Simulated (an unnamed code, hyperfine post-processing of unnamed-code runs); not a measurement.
# NaFeO2: paramagnetic NMR shifts, part 2 of 2

How far does Fe shift the 23Na and 17O resonances of NaFeO2 at 320 K?

DFT, PBEsol+U, plane-wave PAW, default files, collinear spin, scalar-relativistic.

So far, absolute magnetization (μB): step 2 (the ferromagnetic state) 10.0.

In doubt: where a d or f shell is part filled, a hybrid can land on a higher state (unnamed code), so the values of those runs are not to be relied on.

## Step 3: One ion reversed at a time

Above the ordering point the moments are not free: their couplings set the Weiss constant, which scales every shift. Reversing one ion measures these couplings, and shows at once how much of each shift that ion sends.

File input.yaml:

```yaml
crystal:
  lattice:
    - [2.957779732, 0.0, 0.0]
    - [-1.478889866, 2.5615123867, 0.0]
    - [0.0, 0.0, 10.68272]
  atoms:
    - { symbol: Fe, position: [0.0, 0.0, 0.5], spin: -3.9 }
    - { symbol: Fe, position: [0.0, 0.0, 0.0], spin: 3.9 }
    - { symbol: Na, position: [0.6666666667, 0.3333333333, 0.25] }
    - { symbol: Na, position: [0.3333333333, 0.6666666667, 0.75] }
    - { symbol: O, position: [0.6666666667, 0.3333333333, 0.603185202] }
    - { symbol: O, position: [0.3333333333, 0.6666666667, 0.396814798] }
    - { symbol: O, position: [0.3333333333, 0.6666666667, 0.103185202] }
    - { symbol: O, position: [0.6666666667, 0.3333333333, 0.896814798] }
magnetization:
  spin_polarized: true
kpoints:
  mp_grid: { grid: [9, 9, 3] }
scf:
  lower_state_search: "off"
  occupations: { method: fermi_dirac, width: 0.02 }
hamiltonian:
  xc: pbesol
  hubbard: [{ species: Fe, l: d, u_eff: 4 }]
output:
  efg:
    contact_densities: true
    quadrupole_moments_barn: { Na: 0.104, O: -0.02558 }
  forces: false
```

The run is started by

```
$ dft run input.yaml --threads 4 --pin off --max-ram 8192MiB --backend cpu --events-out ev --progress --plain --runs-dir out
```

Output:

```text
[a pick of lines, long numbers rounded; other set-up, energy and force rows are left out]
[...]
atom   1  Fe V_zz =    +1.491204   η = 0.0000   by run symmetry: allowed
[...]
atom   2  Fe V_zz =    +1.491181   η = 0.0000   by run symmetry: allowed
[...]
atom   3  Na V_zz =    -1.398507   η = 0.0000   by run symmetry: allowed   C_q = -3.5168 MHz
[...]
atom   4  Na V_zz =    -1.398507   η = 0.0000   by run symmetry: allowed   C_q = -3.5168 MHz
[...]
atom   5  O  V_zz =    -0.707359   η = 0.0000   by run symmetry: allowed   C_q = +0.4375 MHz
[...]
atom   6  O  V_zz =    -0.707359   η = 0.0000   by run symmetry: allowed   C_q = +0.4375 MHz
[...]
atom   7  O  V_zz =    -0.707336   η = 0.0000   by run symmetry: allowed   C_q = +0.4375 MHz
[...]
atom   8  O  V_zz =    -0.707336   η = 0.0000   by run symmetry: allowed   C_q = +0.4375 MHz
[...]
Occupation matrices written to <dir>
```

Wall time 5.7 s (4 threads of Arm Neoverse V1, shared host); peak memory 0.62 GiB; 20 s of CPU time.

The parallel state has -14090.4038 eV at zero smearing. Each flip reverses one ion with all its periodic images. It gives an energy and, by half the change of the contact field, the share of that set of ions in each shift at 320 K (ppm; atoms of one site can get unlike shares):

| atom reversed | energy (eV) | change (meV) | Na | O |
| --- | --- | --- | --- | --- |
| Fe1 | -14090.4121 | -8.3 | 5110 | 585 / 57200 |

In mean-field theory Θ = ΔE (S + 1) / (6 S k_B): Θ = -22 K. Couplings between an ion and its own images are missing, and in this cell images lie no farther than 1.2 times the shortest distance between magnetic ions, so couplings that may matter are lost and this Θ is not relied on. Θ = 0 is used for the shifts.

## Step 4: Cost against result

Spin transfer to the ligands hangs on how far the functional delocalises the open shell, so other levels show how much the fields depend on it.

Contact fields (T) with all moments parallel; times on 4 threads of Arm Neoverse V1, shared host. HSE06 ran on a 6×6×2 mesh, against 9×9×3 for the first row.

| level | moment (μB) | time | Na | O |
| --- | --- | --- | --- | --- |
| PBEsol +U Fe 4 eV | 10.00 | 7.5 s | 2.08 | 11.8 |
| LDA +U Fe 3 eV | 10.00 | 6.3 s | 2.22 | 11.6 |
| PBEsol +U Fe 5.3 eV | 10.00 | 4.1 s | 1.98 | 11.4 |
| HSE06 (in doubt) | 10.00 | 32 s | 1.41 | 13.4 |

## Step 5: Scaling to the paramagnet

The shift is δ = B · g μB (S + 1) / (3 k_B (T − Θ)) with g = 2; at 320 K and Θ = 0 K one tesla gives 4898 ppm. The anisotropy is a sum over point dipoles on the Fe ions, scaled alike; on atoms bound to Fe, spin in their own p shell adds an anisotropy that this leaves out.

| site | nucleus | δ_iso (ppm) | with the calculated Θ | reduced anisotropy (ppm) | asymmetry |
| --- | --- | --- | --- | --- | --- |
| Na | 23Na | 10200 | 9540 | 4320 | 0.00 |
| O | 17O | 57800 | 54000 | -1690 | 0.00 |

The reduced anisotropy is δ_zz − δ_iso, with zz the principal value farthest from δ_iso. The Weiss constant adds its own doubt: exchange couplings from semilocal functionals with a U can miss even their sign, and a Θ lower by 100 K would lower every shift by 24 %.

23Na MAS at 4.7 T (53.0 MHz), 20 kHz, 320 K; contact and dipolar shift alone, no orbital or quadrupolar part; lines under 1.5 % of the strongest are left out. Lines of the NMR spectrum (strongest = 100):

| position (ppm) | label | intensity |
| --- | --- | --- |
| 7191.0 | Na -8 | 3.0 |
| 7568.7 | Na -7 | 10 |
| 7946.3 | Na -6 | 39 |
| 8323.9 | Na -5 | 97 |
| 8701.5 | Na -4 | 100 |
| 9079.1 | Na -3 | 67 |
| 9456.7 | Na -2 | 37 |
| 9834.4 | Na -1 | 22 |
| 10212.0 | Na centre | 34 |
| 10589.6 | Na +1 | 48 |
| 10967.2 | Na +2 | 21 |
| 11344.8 | Na +3 | 22 |
| 11722.5 | Na +4 | 41 |
| 12100.1 | Na +5 | 16 |
| 12477.7 | Na +6 | 24 |
| 12855.3 | Na +7 | 23 |
| 13232.9 | Na +8 | 30 |
| 13610.5 | Na +9 | 25 |
| 13988.2 | Na +10 | 17 |
| 14365.8 | Na +11 | 9.1 |
| 14743.4 | Na +12 | 4.1 |
| 15121.0 | Na +13 | 1.6 |

## Step 6: What came out

```json
{
 "spin of Fe": "2.50",
 "Weiss constant, mean field (rough, not used)": "-22 K",
 "23Na contact shift at 320 K, Θ = 0 K": "10200 ppm",
 "17O contact shift at 320 K, Θ = 0 K": "57800 ppm"
}
```

In words: At 320 K the Fe moments shift 23Na on Na by 10200 ppm and 17O on O by 57800 ppm, scaled with a pure Curie law. No measured Weiss constant is at hand, and the one from single flips is too rough to scale with, so the shifts are given for a pure Curie law; each 30 K of Θ would move them by about 9 %. The calculated Θ of -22 K would multiply them by 0.93. Over the levels shown that keep the moment and carry no mark, the field at Na runs from 1.98 T (PBEsol +U Fe 5.3 eV) to 2.22 T (LDA +U Fe 3 eV). 2 further runs of this session (trial settings, or flips that did not finish) are not shown. All this holds only well above the ordering temperature and the strongest exchange, neither of which is computed. The orbital (chemical) shift and the pseudocontact shift from g anisotropy are not included. For anions bound to the magnetic ion the point-dipole anisotropy lacks the spin in their own p orbitals, and their lines are broad and relax fast. On O total and valence fields differ by over a quarter of the total (by up to 0.37 times the total); that core part hangs on the functional and on the program's treatment of the cores, and where it exceeds the total neither size nor sign of the shift is settled. The dipole sum is for a spherical crystallite; bulk susceptibility, which broadens real lines, and quadrupolar couplings are left out.

[Logs are printed without paths, hosts, clocks, repeated set-up lines and the standing remarks that a program may print on its own settings, such as how far it seeks lower states.]

[Hosts, paths, dates, database ids (printed as entryN), source tags and the programs' standing remarks are cut or masked in the printed files.]
